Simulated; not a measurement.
# Zn_Al in AlN (F-43m), charge +1, part 2 of 2

Aim: the structure, spin and electronic states of Zn_Al in AlN (F-43m) with charge +1. The model is a cell of 54 host atoms with 1 Al taken out and 1 Zn put in.

Plane-wave PAW DFT, r2SCAN; relaxation and single points of a defect supercell at fixed charge in a uniform background.

So far: Set-up; Relaxation, r2SCAN.

## Step 3: Single point

Level of this step: plane-wave PAW DFT, r2SCAN; single point of a charged defect supercell on the structure relaxed with r2SCAN; PAW set soft_1.

Defect states can disperse in a cell of this size, so the energy is taken again at a 2×2×2 shifted mesh, on the relaxed structure. This run also reports how far each state near the gap is spread.

The sampling is now a 2×2×2 shifted mesh.

qp1.point/input.yaml reads:

```yaml
crystal:
  checkpoint: "../qp1.relax.run"
  host: checkpoint
total_charge: 1
basis:
  ecutwfc: 500
  xc_grid: 2
hamiltonian:
  xc: r2scan
  pseudopotentials: { kind: paw, paw: { folder: soft_1 } }
kpoints:
  mp_grid: { grid: [2, 2, 2], shift: [0.5, 0.5, 0.5] }
scf:
  occupations: { method: fermi_dirac, width: 0.01 }
  max_iter: 100
output:
  forces: true
  eigenvalues: true
  charged_corrections:
    epsilon: 4.64
    static_epsilon: 8.51
    defect_position: [0.333333, 0.666667, 0.666667]
  eigenstates: { localisation: true }
  populations: true
  band_densities: [{ bands: [v1, v1] }, { bands: [c1, c1] }]
  write_density: true
  write_potential: true
  volumetric_format: npy
checkpoint:
  read: "../qp1.relax.run"
  write: "../qp1.point.run"
  compress: false
  write_wavefunctions: false
  write_every: 100000
```

Started as:

```console
dft run input.yaml --threads 4 --pin off --max-ram 7536MiB --backend cpu --events-out ev --progress --plain --runs-dir out
```

Numbers of over 12 decimals in the logs are rounded to 6 here.

Output:

```text
[...]
crystal.checkpoint: the structure is that of <dir>, a `relax` run, at its step 8: its result, under r2scan at a charge of 1 e; 54 atoms read, 0 with a starting moment; crystal.structure_sha256 for this input is
[...]
Crystal: 54 atoms, lattice volume = 563.102 Å³
Basis set: ecut = 500 eV, 14331 PW (Γ), exchange–correlation on 144×144×144 points (8 copies of the dense FFT grid, shifted against one another)
Bands: 166, of which v1, the nominal top of the filled ones, is band 112 counted from 1 (111 counted from 0)
Symmetry: 1 space group operations
[...]
k-points: 4 of 8 (time reversal used)
[...]
Stability of the state it starts from, as read at its close in the unpolarized treatment: not read negative (Ritz values of 1 − χ₀K, real part plus size of imaginary part, from 0.98 to 1.1, by its mixing steps under no symmetry)
[...]
SCF iter  11: F=-27855.168977 eV  HF=-27855.168977 eV  |F-HF|=2.48e-8  |Δ(HF+E_count)|=   2.24e-8  Δρ=3.50e-6  dr2=6.74e-8  dr2_τ=7.68e-9  ethr=4.46e-11  ⟨swp⟩=24.2  Hψ=5778  notcnv=0
SCF 1 converged in 11 iterations: F = -27855.168977 eV  dr2 = 6.74e-8
[...]
SCF converged after 11 iterations
Free energy (F): -27855.168977 eV
[...]
Internal energy: -27855.157000 eV  (E = F + TS)
E sigma→0 (E₀):  -27855.162989 eV
Entropy (-TS):   -0.011977 eV (-0.222 meV/atom)
Fermi energy:    6.840739 eV
[...]
--- Forces (eV/Å), atoms counted from 1 ---
  atom   1  Al     0.03222985     0.02999953     0.03493986
  atom   2  N     -0.04200256    -0.06012318    -0.04805715
  [... 2 atoms left out ...]
  atom   5  Al     0.03221872     0.04011748    -0.01474321
  [... 12 atoms left out ...]
  atom  18  N     -0.02315346    -0.00469987     0.07353818
  [... 2 atoms left out ...]
  atom  21  Al     0.02731263     0.01775618     0.00139491
  [... 1 atom left out ...]
  atom  23  Al     0.05748148     0.01006717     0.01640246
  [... 6 atoms left out ...]
  atom  30  N      0.06126931    -0.01660437    -0.00357205
  [... 3 atoms left out ...]
  atom  34  N     -0.01609076     0.06831608    -0.01498973
  atom  35  Zn    -0.02660459    -0.03581164    -0.03703590
  atom  36  N     -0.04833654    -0.04346880    -0.04352288
  [... 14 atoms left out ...]
  atom  51  Al     0.04172202    -0.00843162     0.02942081
  [... 1 atom left out ...]
  atom  53  Al     0.01200890     0.01932860     0.05341635
  [... 1 atom left out ...]
  max |Σ_I F_I| component: 2.68e-2 eV/Å
--- Charged-cell corrections in eV (Makov–Payne, q = +1.000 e, ε = 4.640 of the electrons, 8.510 with the ions) ---
[...]
E_corr1          = +0.542727  (monopole, q²α_M/2εL)
  F Makov-Payne    = n/a  (the rows are of the electrons' constant alone; dft place-levels tells what screens the charge)
[...]
--- Band table (eV) ---
[...]
[... further k-points left out ...]
--- Löwdin populations: 54 sites ---
  site symbol       q [e]
     0     Al      1.8747
     1      N      6.0354
  [... 2 atoms left out ...]
     4     Al      1.8962
  [... 12 atoms left out ...]
    17      N      6.0060
  [... 2 atoms left out ...]
    20     Al      1.8955
  [... 1 atom left out ...]
    22     Al      1.8948
  [... 6 atoms left out ...]
    29      N      6.0074
  [... 3 atoms left out ...]
    33      N      6.0079
    34     Zn     10.4329
    35      N      6.1115
  [... 14 atoms left out ...]
    50     Al      1.8963
  [... 1 atom left out ...]
    52     Al      1.8949
  [... 1 atom left out ...]
  spilling = 0.007956 (of n_electrons = 224.000000)
--- Band densities, each state counted as filled ---
  window                                       electrons  max residual (eV)  cut levels
  bands: [v1, v1]                               2.000000             3.6e-7           0
  bands: [c1, c1]                               2.000000             3.5e-7           0
```

It took 60 s on 4 threads of Arm Neoverse V1, shared host; peak memory 2.6 GiB; 3.6 min of CPU time.

Reading the cycles: dr2 is the Hartree energy of the density residual (eV), the measure of convergence; HF is the Harris–Foulkes estimate of the energy, which meets the free energy F at convergence.

Under r2SCAN at a 2×2×2 shifted mesh the largest force component on this structure is 0.08 eV/Å.

States next to the filling edge at the first k-point, on the run's own zero (eigenstates.tsv). The participation number counts the atoms that a state is spread over, of 54; bands count from 0.

```tsv
spin	band	energy (eV)	occupation	participation	largest share on	share
both	105	6.330	2.00	29.9	N52	0.05
both	106	6.413	2.00	29.4	N36	0.06
both	107	6.414	2.00	29.3	N36	0.06
both	108	6.581	2.00	26.8	N10	0.06
both	109	6.582	2.00	26.9	N10	0.06
both	110	6.642	2.00	7.0	N36	0.32
both	111	6.900	0.01	11.4	N34	0.18
both	112	6.902	0.00	11.4	N18	0.19
both	113	11.931	0.00	50.3	Al9	0.03
both	114	11.984	0.00	49.9	Al9	0.03
both	115	11.986	0.00	49.9	Al9	0.03
```

Valence electrons by atom (Löwdin), nearest atoms first, with the excess over far atoms of the same element, which can also hold differences between inequivalent host sites (the log counts sites from 0):

```tsv
atom	distance from the centre (Å)	electrons	excess
Zn35	0.03	10.433	-
N36	1.98	6.112	0.087
N34	2.00	6.008	-0.016
N18	2.01	6.006	-0.018
N30	2.01	6.007	-0.017
Al51	3.09	1.896	0.022
Al5	3.09	1.896	0.022
Al21	3.10	1.895	0.021
```

Valence density in the ac plane at fractional y = 0.667, through the centre, with atoms of Al and Zn within 0.45 Å of it. It is the smooth field of the valence electrons, not physical close to the nuclei.

Ten steps, logarithmic in the rise over the least value, from '0' (0 e/Å³) to '9' (26 e/Å³), each cell a mean:
```
00000000000000000000000000
11000000001000000000000000
12110000112110000112100001
22221000112221000123210001
23332111113332100123321001
12332123322332210123332100
01222236762222210012232100
00111126995211110001111100
00000014796210000000000000
00000001344210000000000000
12110000112110000112100000
12321000012210000123210000
13332100112321100123321100
12333210012332100123332100
01232210012232210012232100
00111110001122110001111100
00000000000011100000000000
00000000000000000000000000
12110000112110000112100000
12221000122221000122210000
13332100123332100123321000
12333210012332100123332100
01232210002232210012232100
00111110000111110001111100
```
Columns run along a (9.3 Å), rows up along c (9.3 Å). Atoms in or near the plane, at fractional coordinates: Al at (0.00, 0.00), Al at (0.00, 0.33), Al at (0.00, 0.67), Al at (0.33, 0.00), Al at (0.33, 0.33), Zn at (0.33, 0.67), Al at (0.67, 0.00), Al at (0.67, 0.34), Al at (0.67, 0.67).

Electrostatic potential energy in the ac plane at fractional y = 0.667, through the centre, with atoms of Al and Zn within 0.45 Å of it. With pseudopotentials it is smooth inside the atoms' cores, unlike the true potential.

Ten even steps from '_' (-10 eV) to '@' (16 eV), each cell a mean:
```
%%++..==####==..**%%==..++##**--::####::::**##++::--
......==**##**==..::....++####**--..::..::**####++::
==--==++########++==--==**######**++----++**######**
**++++**############++++**##########**++**##########
**==::==####**++**##++::==****++++****--..++**++++++
--==----****..____--++--::++==....::====..--++--....
--::==++**++________..++****==..++++::--++++++::::++
@@==::**##**..________--####++..**@@##::==****--::@@
%%++..==####++________..**##**--::####::::**##++::==
::::..==**####++..____..++####**--::::..::**##**++::
==----++########**==--==**######**++----++**######**
**++++**############****############**++++##########
**++::--****++++****++--++****++++****--::++**++==++
--==::..==++::..::==++::::++==....::====..--++--....
==::==++++==..--++::--====++==..==++::--++++++::::++
@@==::**##++::++@@%%::==****++..**@@##::==****--::%%
%%++..==##**==::**%%--::**##**--::####::::**##++::==
::::..==**##**--..::..::++####**--..::..::**####++::
==----++**####**++----==**######**++----==**######**
##**++**##########**++++**##########**++**######**##
**++::--****++++++**==..==****++++****--::++**++==++
::==::..==++::....--==::::++==....::====..--++--....
==::==++++++..--++--::++++++--..++==::--++++++::::**
@@==::++##**::==@@%%::--**##++..##@@**..++##**--::%%
```
Columns run along a (9.3 Å; values clipped at the 3rd and 97th percentile), rows up along c (9.3 Å). Atoms in or near the plane, at fractional coordinates: Al at (0.00, 0.00), Al at (0.00, 0.33), Al at (0.00, 0.67), Al at (0.33, 0.00), Al at (0.33, 0.33), Zn at (0.33, 0.67), Al at (0.67, 0.00), Al at (0.67, 0.34), Al at (0.67, 0.67).

From the caveats of place-levels on the r2SCAN run of this state at a 2×2×2 shifted mesh, each cut to its opening words:

- charge +1: it parts from the run at its places by a charge that spreads by about 1.7 Å along one vector (1.3 Å or more is wide), by its potential at epsilon 4.64, taken [...]
- charge +1: its alignment with the host at atomic sites is doubtful: the mean over the far sites moves by -0.1509 eV from their farther parts to their nearer, more than [...]

## Step 4: Results

```json
{
 "charge": "+1",
 "total moment": "none, the run has no spin polarisation",
 "energy over the lowest state of this charge, uncorrected": "0.12 eV",
 "energy gained in the first finished relaxation of this state as set up": "1.60 eV, from the randomly displaced start",
 "largest displacement from the ideal sites": "0.12 Å",
 "neighbours of Zn35": "N 1.94, N 2.01, N 2.02, N 2.02, Al 3.07, Al 3.07, Al 3.07, Al 3.10, Al 3.10, Al 3.10, Al 3.10, Al 3.10, Al 3.11 Å",
 "correction by place-levels, image charge and alignment (r2SCAN)": "0.22 eV",
 "move of Zn35 off its site": "0.03 Å",
 "states at the filling edge": "filled in part"
}
```

What this shows: At charge +1 the cell relaxes by 1.60 eV from its start (a figure that depends in part on that start) in its first finished relaxation; after the last one (r2SCAN) atoms stand up to 0.12 Å from the ideal sites. place-levels (r2SCAN) holds charge +1 at 2 μB (lowest) and 0 μB (0.08 eV over the lowest), and puts (+1/0) at 0.04 eV above the valence top, with a gap of 3.92 eV. Another run of this charge, with another spin or start, lies 0.12 eV lower under r2SCAN at a 2×2×2 shifted mesh, a margin that sampling or further relaxation can turn. The energy fell by 1.603 eV from the randomly displaced start; against the sites as typed, N18 ends farthest off, by 0.12 Å, once the mean shift is taken out. Under r2SCAN at a 2×2×2 shifted mesh, some levels at the filling edge are filled in part, under a smearing of 0.01 eV. What this leaves open: r2SCAN makes the gap too small and tends to spread out bound carriers.

[Logs are printed without paths, hosts, clocks, repeated set-up lines and the standing remarks that a program may print on its own settings, such as how far it seeks lower states.]

[Hosts, paths, dates, database ids (printed as entryN), source tags and the programs' standing remarks are cut or masked in the printed files.]

[A defect's name tells the site on which it was built; relaxed atoms can leave that site.]

[For some hosts the program warned that the k-mesh of the response run may be too coarse for force constants and the static dielectric constant; such warnings are not shown here.]
